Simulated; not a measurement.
# Li6MgBr8 (Fm-3m): V_Mg, q = 0

Aim: the structure, spin and electronic states of V_Mg in Li6MgBr8 (Fm-3m) with charge 0. The model is a cell of 60 host atoms with 1 Mg taken out.

Calculated with an electronic-structure code; plane-wave PAW DFT, PBEsol; relaxation and single points of a defect supercell.

## Step 1: Set-up

The cell holds 59 atoms: 24 Li, 3 Mg and 32 Br. Its edges and angles: a = 10.847 Å, b = 10.847 Å, c = 10.847 Å, α = 90.0°, β = 90.0°, γ = 90.0°. It derives from Li6MgBr8 (space group Fm-3m). Nearest the centre at fractional (0.500, 0.000, 0.500): Br54 at 2.66 Å, Br46 at 2.66 Å, Br40 at 2.66 Å, Br38 at 2.66 Å, Br50 at 2.66 Å, Br59 at 2.66 Å, Li3 at 3.84 Å, Li7 at 3.84 Å.

The host's dielectric constants go in as inputs: 3.52 for the electrons alone, 11.03 with the ions, from a response run on this crystal (DFPT, PBEsol) at that run's own cell.

The cell's shortest repeat is 10.8 Å.

## Step 2: Geometry, PBEsol

Random displacements of about 0.05 Å break the site symmetry at the start, so that the relaxation can reach a distorted minimum if there is one. Forces are taken at one point at (¼, ¼, ¼).

A first try with fixed occupations did not converge (60 cycles in all, 17 s). This run has a Fermi–Dirac width of 0.01 eV.

q0.relax_smeared/input.yaml reads:

```yaml
crystal:
  lattice:
    - [10.84714592, 0.0, 0.0]
    - [0.0, 10.84714592, 0.0]
    - [0.0, 0.0, 10.84714592]
  atoms:
    - { symbol: Li, position: [0.25, 0.0, 0.25] }
    - { symbol: Li, position: [0.25, 0.5, 0.75] }
    - { symbol: Li, position: [0.75, 0.0, 0.75] }
    - { symbol: Li, position: [0.75, 0.5, 0.25] }
    - { symbol: Li, position: [0.0, 0.25, 0.25] }
    - { symbol: Li, position: [0.0, 0.75, 0.75] }
    - { symbol: Li, position: [0.5, 0.25, 0.75] }
    - { symbol: Li, position: [0.5, 0.75, 0.25] }
    - { symbol: Li, position: [0.0, 0.25, 0.75] }
    - { symbol: Li, position: [0.0, 0.75, 0.25] }
    - { symbol: Li, position: [0.5, 0.25, 0.25] }
    - { symbol: Li, position: [0.5, 0.75, 0.75] }
    - { symbol: Li, position: [0.25, 0.0, 0.75] }
    - { symbol: Li, position: [0.25, 0.5, 0.25] }
    - { symbol: Li, position: [0.75, 0.0, 0.25] }
    - { symbol: Li, position: [0.75, 0.5, 0.75] }
    - { symbol: Li, position: [0.25, 0.25, 0.0] }
    - { symbol: Li, position: [0.25, 0.75, 0.5] }
    - { symbol: Li, position: [0.75, 0.25, 0.5] }
    - { symbol: Li, position: [0.75, 0.75, 0.0] }
    - { symbol: Li, position: [0.25, 0.25, 0.5] }
    - { symbol: Li, position: [0.25, 0.75, 0.0] }
    - { symbol: Li, position: [0.75, 0.25, 0.0] }
    - { symbol: Li, position: [0.75, 0.75, 0.5] }
    - { symbol: Mg, position: [0.0, 0.0, 0.0] }
    - { symbol: Mg, position: [0.0, 0.5, 0.5] }
    - { symbol: Mg, position: [0.5, 0.0, 0.5] }
    - { symbol: Mg, position: [0.5, 0.5, 0.0] }
    - { symbol: Br, position: [0.25, 0.25, 0.25] }
    - { symbol: Br, position: [0.25, 0.75, 0.75] }
    - { symbol: Br, position: [0.75, 0.25, 0.75] }
    - { symbol: Br, position: [0.75, 0.75, 0.25] }
    - { symbol: Br, position: [0.25, 0.25, 0.75] }
    - { symbol: Br, position: [0.25, 0.75, 0.25] }
    - { symbol: Br, position: [0.75, 0.25, 0.25] }
    - { symbol: Br, position: [0.75, 0.75, 0.75] }
    - { symbol: Br, position: [0.0, 0.24494824, 0.0] }
    - { symbol: Br, position: [0.0, 0.74494824, 0.5] }
    - { symbol: Br, position: [0.5, 0.24494824, 0.5] }
    - { symbol: Br, position: [0.5, 0.74494824, 0.0] }
    - { symbol: Br, position: [0.25505176, 0.0, 0.5] }
    - { symbol: Br, position: [0.25505176, 0.5, 0.0] }
    - { symbol: Br, position: [0.75505176, 0.0, 0.0] }
    - { symbol: Br, position: [0.75505176, 0.5, 0.5] }
    - { symbol: Br, position: [0.24494824, 0.0, 0.0] }
    - { symbol: Br, position: [0.24494824, 0.5, 0.5] }
    - { symbol: Br, position: [0.74494824, 0.0, 0.5] }
    - { symbol: Br, position: [0.74494824, 0.5, 0.0] }
    - { symbol: Br, position: [0.0, 0.0, 0.75505176] }
    - { symbol: Br, position: [0.0, 0.5, 0.25505176] }
    - { symbol: Br, position: [0.5, 0.0, 0.25505176] }
    - { symbol: Br, position: [0.5, 0.5, 0.75505176] }
    - { symbol: Br, position: [0.0, 0.0, 0.24494824] }
    - { symbol: Br, position: [0.0, 0.5, 0.74494824] }
    - { symbol: Br, position: [0.5, 0.0, 0.74494824] }
    - { symbol: Br, position: [0.5, 0.5, 0.24494824] }
    - { symbol: Br, position: [0.0, 0.25505176, 0.5] }
    - { symbol: Br, position: [0.0, 0.75505176, 0.0] }
    - { symbol: Br, position: [0.5, 0.25505176, 0.0] }
    - { symbol: Br, position: [0.5, 0.75505176, 0.5] }
  supercell: [1, 1, 1]
  defects: [{ vacancy: 26 }]
basis:
  ecutwfc: 420
  xc_grid: 2
hamiltonian:
  xc: pbesol
kpoints:
  mp_grid: { grid: [1, 1, 1], shift: [0.25, 0.25, 0.25] }
scf:
  occupations: { method: fermi_dirac, width: 0.01 }
  max_iter: 60
output:
  forces: true
  charged_corrections: { epsilon: 3.52, static_epsilon: 11.03 }
relax:
  f_tol: 0.02
  max_steps: 80
  random_displacement: { amplitude: 0.05, seed: 5203 }
checkpoint:
  write: "../q0.relax_smeared.run"
  compress: false
  write_wavefunctions: true
  write_every: 100000
```

Launch:

```
$ dft run input.yaml --threads 4 --pin off --max-ram 7536MiB --backend cpu --events-out ev --progress --plain --runs-dir out
```

Numbers of over 12 decimals in the logs are rounded to 6 here.

Output:

```text
[... repeated set-up lines and file paths are left out, and long positions are rounded to six places ...]
Engine: dft, x86_64-unknown-linux-gnu
Pseudopotentials: kind: paw
Pseudopotential: Li, paw, valence charge 3, recommended cutoff 420 eV (normal), Li.paw
Pseudopotential: Mg, paw, valence charge 10, recommended cutoff 420 eV (normal), Mg.paw
Pseudopotential: Br, paw, valence charge 7, recommended cutoff 420 eV (normal), Br.paw
Functional definition: PBEsol
  exchange = pbesol_x
  correlation = pbesol_c
Crystal: 59 atoms, lattice volume = 1276.281 Å³
Basis set: ecut = 420 eV, 24885 PW (Γ), exchange–correlation on 150×150×150 points (8 copies of the dense FFT grid, shifted against one another)
Bands: 222, of which v1, the nominal top of the filled ones, is band 163 counted from 1 (162 counted from 0)
Symmetry: 1 space group operations
k-points: 1
Non-local potential: Li, projectors of the file, l = 0: 3, l = 1: 2, l = 2: 1
Non-local potential: Mg, projectors of the file, l = 0: 3, l = 1: 2, l = 2: 1
Non-local potential: Br, projectors of the file, l = 0: 2, l = 1: 2, l = 2: 2
PAW form: soft (Blöchl's): semilocal exchange-correlation on the pseudo side does not see the compensation charge
PAW frozen core: Mg, regenerated for the run's functional, and the local potential with it (the file was generated under x = pbe(κ = 0.804, μ = 0.219515), c = pbe(β = 0.066725))
PAW frozen core: Br, regenerated for the run's functional, and the local potential with it (the file was generated under x = pbe(κ = 0.804, μ = 0.219515), c = pbe(β = 0.066725))
PAW one-centre angular grid: Li, 110 points (default); XC on 64 Gauss nodes
PAW one-centre angular grid: Mg, 110 points (default); XC on 64 Gauss nodes
PAW one-centre angular grid: Br, 110 points (default); XC on 64 Gauss nodes
Initial density: superposition of atomic densities (neutral atoms: chi_scale 0, normalization atom), corrected by the library's trained network
Initial wavefunctions: pseudopotential atomic-orbital guess
Functional: x = pbesol(κ = 0.804, μ = 0.123457), c = pbesol(β = 0.046)
SCF iter   1: F=—  HF=-98261.610392 eV  |F-HF|=—  |Δ(HF+E_count)|=         —  Δρ=6.90e-3  dr2=2.12e0  ethr=1.77e-3  ⟨swp⟩=10.0  Hψ=1102  notcnv=0  defer=24
preconditioner: auto → Resta (q_TF=auto, 2.173 Å⁻¹)  ε∞=3.0  [insulator: Δε(μ)=0.026 eV  Ē_g=11.597 eV  σ=0.010 eV  W_gap=0.57  n_scr=250 (ndim 8)  ℏωp=16.6 eV  f_vac=0.008  D(μ)=67.56/eV (n_scr^D=618)  ε∞_Penn≈3.0]
SCF iter   2: F=—  HF=-98261.206451 eV  |F-HF|=—  |Δ(HF+E_count)|=   4.04e-1  Δρ=5.09e-3  dr2=9.64e-1  ethr=6.49e-4  ⟨swp⟩=2.0  Hψ=261  notcnv=0  defer=46
SCF iter   3: F=—  HF=-98261.135088 eV  |F-HF|=—  |Δ(HF+E_count)|=   7.14e-2  Δρ=5.33e-3  dr2=8.98e-1  ethr=2.96e-4  ⟨swp⟩=2.0  Hψ=281  notcnv=0  defer=50
SCF iter   4: F=—  HF=-98261.104118 eV  |F-HF|=—  |Δ(HF+E_count)|=   3.10e-2  Δρ=2.53e-3  dr2=1.32e-1  ethr=2.76e-4  ⟨swp⟩=1.0  Hψ=256  notcnv=0  defer=50
SCF iter   5: F=—  HF=-98261.110684 eV  |F-HF|=—  |Δ(HF+E_count)|=   6.57e-3  Δρ=2.70e-3  dr2=2.25e-1  ethr=4.06e-5  ⟨swp⟩=2.0  Hψ=282  notcnv=0  defer=50
SCF iter   6: F=—  HF=-98261.103216 eV  |F-HF|=—  |Δ(HF+E_count)|=   7.47e-3  Δρ=1.90e-3  dr2=9.80e-2  ethr=4.06e-5  ⟨swp⟩=1.0  Hψ=172  notcnv=0  defer=50
SCF iter   7: F=—  HF=-98261.093381 eV  |F-HF|=—  |Δ(HF+E_count)|=   9.84e-3  Δρ=8.69e-4  dr2=1.81e-2  ethr=3.01e-5  ⟨swp⟩=1.0  Hψ=172  notcnv=0  defer=50
SCF iter   8: F=—  HF=-98261.091559 eV  |F-HF|=—  |Δ(HF+E_count)|=   1.82e-3  Δρ=6.08e-4  dr2=1.28e-2  ethr=5.55e-6  ⟨swp⟩=2.0  Hψ=257  notcnv=0  defer=50
SCF iter   9: F=—  HF=-98261.091399 eV  |F-HF|=—  |Δ(HF+E_count)|=   1.60e-4  Δρ=1.63e-4  dr2=8.96e-4  ethr=3.92e-6  ⟨swp⟩=1.0  Hψ=172  notcnv=0  defer=50
SCF iter  10: F=—  HF=-98261.090032 eV  |F-HF|=—  |Δ(HF+E_count)|=   1.37e-3  Δρ=1.56e-4  dr2=7.83e-4  ethr=2.75e-7  ⟨swp⟩=2.0  Hψ=271  notcnv=0  defer=50
SCF iter  11: F=—  HF=-98261.089994 eV  |F-HF|=—  |Δ(HF+E_count)|=   3.84e-5  Δρ=7.97e-5  dr2=2.83e-4  ethr=2.40e-7  ⟨swp⟩=1.0  Hψ=172  notcnv=0  defer=50
SCF iter  12: F=—  HF=-98261.089989 eV  |F-HF|=—  |Δ(HF+E_count)|=   4.17e-6  Δρ=8.57e-5  dr2=2.62e-4  ethr=8.67e-8  ⟨swp⟩=1.0  Hψ=172  notcnv=0  defer=50
SCF iter  13: F=—  HF=-98261.089985 eV  |F-HF|=—  |Δ(HF+E_count)|=   4.70e-6  Δρ=4.56e-5  dr2=8.11e-5  ethr=8.05e-8  ⟨swp⟩=1.0  Hψ=172  notcnv=0  defer=50
SCF iter  14: F=—  HF=-98261.089986 eV  |F-HF|=—  |Δ(HF+E_count)|=   1.10e-6  Δρ=4.77e-5  dr2=6.68e-5  ethr=2.49e-8  ⟨swp⟩=1.0  Hψ=172  notcnv=0  defer=50
SCF iter  15: F=—  HF=-98261.089980 eV  |F-HF|=—  |Δ(HF+E_count)|=   5.26e-6  Δρ=1.97e-5  dr2=1.07e-5  ethr=2.05e-8  ⟨swp⟩=1.0  Hψ=172  notcnv=0  defer=50
SCF iter  16: F=—  HF=-98261.089980 eV  |F-HF|=—  |Δ(HF+E_count)|=   5.09e-8  Δρ=1.72e-5  dr2=1.22e-5  ethr=3.07e-9  ⟨swp⟩=3.0  Hψ=492  notcnv=0
SCF iter  17: F=-98261.089979 eV  HF=-98261.089980 eV  |F-HF|=1.70e-6  |Δ(HF+E_count)|=   5.45e-8  Δρ=6.48e-6  dr2=1.95e-6  ethr=3.07e-9  ⟨swp⟩=2.0  Hψ=403  notcnv=0
SCF 1 converged in 17 iterations: F = -98261.089979 eV  dr2 = 1.95e-6
  greatest PAW one-centre occupation: 1.000 electrons in one spin orbital (limit 2), on the Mg atom at site 26 (counted from 0), in its partial waves of l = 0
relax step   1: F+E_penalty+E_count = -98261.08997866 eV  Δ(F+E_penalty+E_count) = +0.000e0 eV  max|allowed force component| = 3.510e-1 eV/Å  Δτ_max = 0.0000 Å  (17 SCF iters, dr2 threshold 1.00e-5 eV, accepted)
[... the SCF cycles and remarks between the steps are left out from here to the last step ...]
relax step   2: F+E_penalty+E_count = -98261.18910792 eV  Δ(F+E_penalty+E_count) = -9.913e-2 eV  max|allowed force component| = 2.237e-1 eV/Å  Δτ_max = 0.1977 Å  (12 SCF iters, dr2 threshold 7.70e-6 eV, accepted)
relax step   3: F+E_penalty+E_count = -98261.36657135 eV  Δ(F+E_penalty+E_count) = -1.775e-1 eV  max|allowed force component| = 2.391e-2 eV/Å  Δτ_max = 0.0975 Å  (12 SCF iters, dr2 threshold 3.13e-6 eV, accepted)
SCF iter   1: F=—  HF=-98261.374158 eV  |F-HF|=—  |Δ(HF+E_count)|=         —  Δρ=1.60e-3  dr2=9.07e-2  ethr=2.54e-5  ⟨swp⟩=6.0  Hψ=646  notcnv=0  defer=53
SCF iter   2: F=—  HF=-98261.372724 eV  |F-HF|=—  |Δ(HF+E_count)|=   1.43e-3  Δρ=1.45e-3  dr2=5.68e-2  ethr=2.54e-5  ⟨swp⟩=2.0  Hψ=257  notcnv=0  defer=53
SCF iter   3: F=—  HF=-98261.371211 eV  |F-HF|=—  |Δ(HF+E_count)|=   1.51e-3  Δρ=4.67e-4  dr2=8.06e-3  ethr=1.74e-5  ⟨swp⟩=1.0  Hψ=169  notcnv=0  defer=53
SCF iter   4: F=—  HF=-98261.371029 eV  |F-HF|=—  |Δ(HF+E_count)|=   1.83e-4  Δρ=3.99e-4  dr2=5.31e-3  ethr=2.47e-6  ⟨swp⟩=1.0  Hψ=169  notcnv=0  defer=53
SCF iter   5: F=—  HF=-98261.370863 eV  |F-HF|=—  |Δ(HF+E_count)|=   1.65e-4  Δρ=1.20e-4  dr2=6.24e-4  ethr=1.63e-6  ⟨swp⟩=1.0  Hψ=169  notcnv=0  defer=53
SCF iter   6: F=—  HF=-98261.370840 eV  |F-HF|=—  |Δ(HF+E_count)|=   2.34e-5  Δρ=1.30e-4  dr2=8.09e-4  ethr=1.91e-7  ⟨swp⟩=1.0  Hψ=169  notcnv=0  defer=53
SCF iter   7: F=—  HF=-98261.370811 eV  |F-HF|=—  |Δ(HF+E_count)|=   2.91e-5  Δρ=7.59e-5  dr2=2.70e-4  ethr=1.91e-7  ⟨swp⟩=1.0  Hψ=169  notcnv=0  defer=53
SCF iter   8: F=—  HF=-98261.370859 eV  |F-HF|=—  |Δ(HF+E_count)|=   4.85e-5  Δρ=3.16e-5  dr2=4.73e-5  ethr=8.27e-8  ⟨swp⟩=1.0  Hψ=169  notcnv=0  defer=53
SCF iter   9: F=—  HF=-98261.369545 eV  |F-HF|=—  |Δ(HF+E_count)|=   1.31e-3  Δρ=2.71e-5  dr2=3.24e-5  ethr=1.45e-8  ⟨swp⟩=2.0  Hψ=330  notcnv=0  defer=53
SCF iter  10: F=—  HF=-98261.369545 eV  |F-HF|=—  |Δ(HF+E_count)|=   3.29e-7  Δρ=1.24e-5  dr2=6.32e-6  ethr=9.95e-9  ⟨swp⟩=1.0  Hψ=169  notcnv=0  defer=53
SCF iter  11: F=—  HF=-98261.369545 eV  |F-HF|=—  |Δ(HF+E_count)|=   2.96e-8  Δρ=8.15e-6  dr2=2.64e-6  ethr=1.94e-9  ⟨swp⟩=1.0  Hψ=169  notcnv=0  defer=53
SCF iter  12: F=—  HF=-98261.369545 eV  |F-HF|=—  |Δ(HF+E_count)|=   6.49e-8  Δρ=3.52e-6  dr2=5.96e-7  ethr=8.09e-10  ⟨swp⟩=1.0  Hψ=169  notcnv=0  defer=53
SCF iter  13: F=—  HF=-98261.369544 eV  |F-HF|=—  |Δ(HF+E_count)|=   1.65e-8  Δρ=2.11e-6  dr2=1.74e-7  ethr=1.83e-10  ⟨swp⟩=1.0  Hψ=169  notcnv=0  defer=53
SCF iter  14: F=—  HF=-98261.369544 eV  |F-HF|=—  |Δ(HF+E_count)|=   5.24e-9  Δρ=2.03e-6  dr2=1.52e-7  ethr=3.07e-11  ⟨swp⟩=4.0  Hψ=580  notcnv=0
SCF iter  15: F=-98261.369544 eV  HF=-98261.369544 eV  |F-HF|=1.04e-8  |Δ(HF+E_count)|=   4.23e-9  Δρ=6.45e-7  dr2=1.30e-8  ethr=3.07e-11  ⟨swp⟩=2.0  Hψ=529  notcnv=0
SCF 4 converged in 15 iterations: F = -98261.369544 eV  dr2 = 1.30e-8
relax step   4: F+E_penalty+E_count = -98261.36954447 eV  Δ(F+E_penalty+E_count) = -2.973e-3 eV  max|allowed force component| = 5.966e-3 eV/Å  Δτ_max = 0.0249 Å  (15 SCF iters, accepted)
NSCF: frozen V_eff on 1 k-points
the band table was solved once a step of the walk had ended and its energy, with any forces and stress, was formed, with the checks that follow a solve (1157 applications of the Hamiltonian). They found nothing against the state; [...]
SCF converged after 15 iterations
Free energy (F): -98261.369544 eV
Harris-Foulkes:  -98261.369544 eV  (|F-HF|=1.04e-8)
Internal energy: -98261.334783 eV  (E = F + TS)
E sigma→0 (E₀):  -98261.352164 eV
Entropy (-TS):   -0.034761 eV (-0.589 meV/atom)
Fermi energy:    2.280544 eV
--- Per-component energies (eV) ---
  E_band       = -3661.576311
  E_kinetic    = 5034.357747
  E_local      = -15341.783995  (includes V_loc(G=0)·N_el)
  E_nonlocal   = 1752.648308
  E_hartree    = 4708.805806
  E_xc         = -8726.668611
  E_vxc        = -3786.869103  (∫ρ·V_xc dr)
  E_paw        = -71806.292165  (= ΣΔE_a)
  E_vpaw       = -737.540944  (= ΣTr[D̂ρ^β])
  E_aug_tail   = 0.000324  (compensation charges beyond the density's cutoff)
  E_ewald      = -13885.531435
  E_core_change = 3.129237  (= ΣΔE_core)
  E_smearing   = -0.034761  (= −TS)
  E_closure    = 0.000000  (closes the sum)
  Σ components = -98261.369544   (vs F -98261.369544, Δ=0.00e0)
--- Forces (eV/Å), atoms counted from 1 ---
  atom   1  Li     0.00186766     0.00552334     0.00337979
  atom   2  Li     0.00081449     0.00029035     0.00072061
  atom   3  Li    -0.00081077    -0.00420808    -0.00052772
  [... 17 atoms left out ...]
  atom  21  Li     0.00215674    -0.00153203    -0.00596573
  [... 2 atoms left out ...]
  atom  24  Li    -0.00075735    -0.00204672     0.00113263
  [... 13 atoms left out ...]
  atom  38  Br    -0.00138432    -0.00027146     0.00570379
  [... 1 atom left out ...]
  atom  40  Br    -0.00026278    -0.00264110     0.00446515
  [... 5 atoms left out ...]
  atom  46  Br    -0.00024116     0.00016964    -0.00040434
  [... 3 atoms left out ...]
  atom  50  Br     0.00020318    -0.00284172    -0.00005704
  [... 3 atoms left out ...]
  atom  54  Br    -0.00408761     0.00417079    -0.00436439
  [... 4 atoms left out ...]
  atom  59  Br    -0.00268090     0.00063791    -0.00021195
  max |Σ_I F_I| component: 8.70e-6 eV/Å
--- Band table (eV) ---
  k-point 0: bands = ["-71.5840", "-71.5835", "-71.5835", "-41.4914", [... 214 left out ...] "10.9094", "10.9193", "10.9207", "10.9390"]
--- Relaxed structure (4 steps of the walk, 4 accepted, 0 SCFs on fresh bases) ---
  F+E_penalty+E_count = -98261.36954447 eV   max|allowed force component| = 5.966e-3 eV/Å
  atoms:
    - { symbol: Li, position: [0.256306, -9.69008801346916e-5, 0.255763] }
    - { symbol: Li, position: [0.251097, 0.500158, 0.749176] }
    - { symbol: Li, position: [0.744331, 0.000222, 0.744055] }
    [... 17 atoms left out ...]
    - { symbol: Li, position: [0.258293, 0.242119, 0.500359] }
    [... 2 atoms left out ...]
    - { symbol: Li, position: [0.742264, 0.758536, 0.500114] }
    [... 13 atoms left out ...]
    - { symbol: Br, position: [0.501486, 0.249855, 0.501152] }
    [... 1 atom left out ...]
    - { symbol: Br, position: [0.250406, -0.000950, 0.498501] }
    [... 5 atoms left out ...]
    - { symbol: Br, position: [0.750486, 0.001360, 0.501480] }
    [... 3 atoms left out ...]
    - { symbol: Br, position: [0.498921, -0.000979, 0.249417] }
    [... 3 atoms left out ...]
    - { symbol: Br, position: [0.501922, 0.001148, 0.751257] }
    [... 4 atoms left out ...]
    - { symbol: Br, position: [0.499191, 0.750421, 0.498936] }
```

Run time: 31 s. Hardware: 4 threads of Intel Xeon 6975P-C (Granite Rapids), shared host; peak memory 1.8 GiB.

Step by step:

```
step  energy less that of the first step (eV)  largest force component (eV/Å)
   1                                   0.0000                          0.3510
   2                                  -0.0991                          0.2237
   3                                  -0.2766                          0.0239
   4                                  -0.2796                          0.0060
```

The atoms that moved most (Å, from the sites as typed, ahead of the random displacement, the mean shift of all atoms taken out):

```csv
atom,dx,dy,dz,length
Li13,0.093,0.001,-0.089,0.129
Li15,-0.091,-0.001,0.090,0.128
Li24,-0.087,0.091,0.000,0.126
Li12,0.000,0.089,-0.086,0.123
Li11,-0.001,-0.089,0.085,0.123
Li21,0.087,-0.087,0.003,0.122
Li8,-0.003,0.070,0.066,0.096
Li7,0.000,-0.069,-0.066,0.096
```

The largest force component ends at 0.0060 eV/Å, within the tolerance of 0.02 eV/Å. The energy fell by 0.28 eV, counted from the randomly displaced start.

The atoms nearest to the centre after the run:

| atom | distance (Å) |
| --- | --- |
| Br59 | 2.707 |
| Br40 | 2.707 |
| Br38 | 2.710 |
| Br46 | 2.717 |
| Br50 | 2.718 |
| Br54 | 2.726 |
| Li13 | 3.705 |
| Li15 | 3.709 |
| Li24 | 3.710 |
| Li21 | 3.711 |
| Li12 | 3.712 |
| Li11 | 3.712 |
| Li8 | 3.737 |
| Li18 | 3.738 |
| Li7 | 3.741 |
| Li1 | 3.742 |

[end of part 1 of 2]

[Logs are printed without paths, hosts, clocks, repeated set-up lines and the standing remarks that a program may print on its own settings, such as how far it seeks lower states.]

[Hosts, paths, dates, database ids (printed as entryN), source tags and the programs' standing remarks are cut or masked in the printed files.]

[A defect's name tells the site on which it was built; relaxed atoms can leave that site.]

[For some hosts the program warned that the k-mesh of the response run may be too coarse for force constants and the static dielectric constant; such warnings are not shown here.]
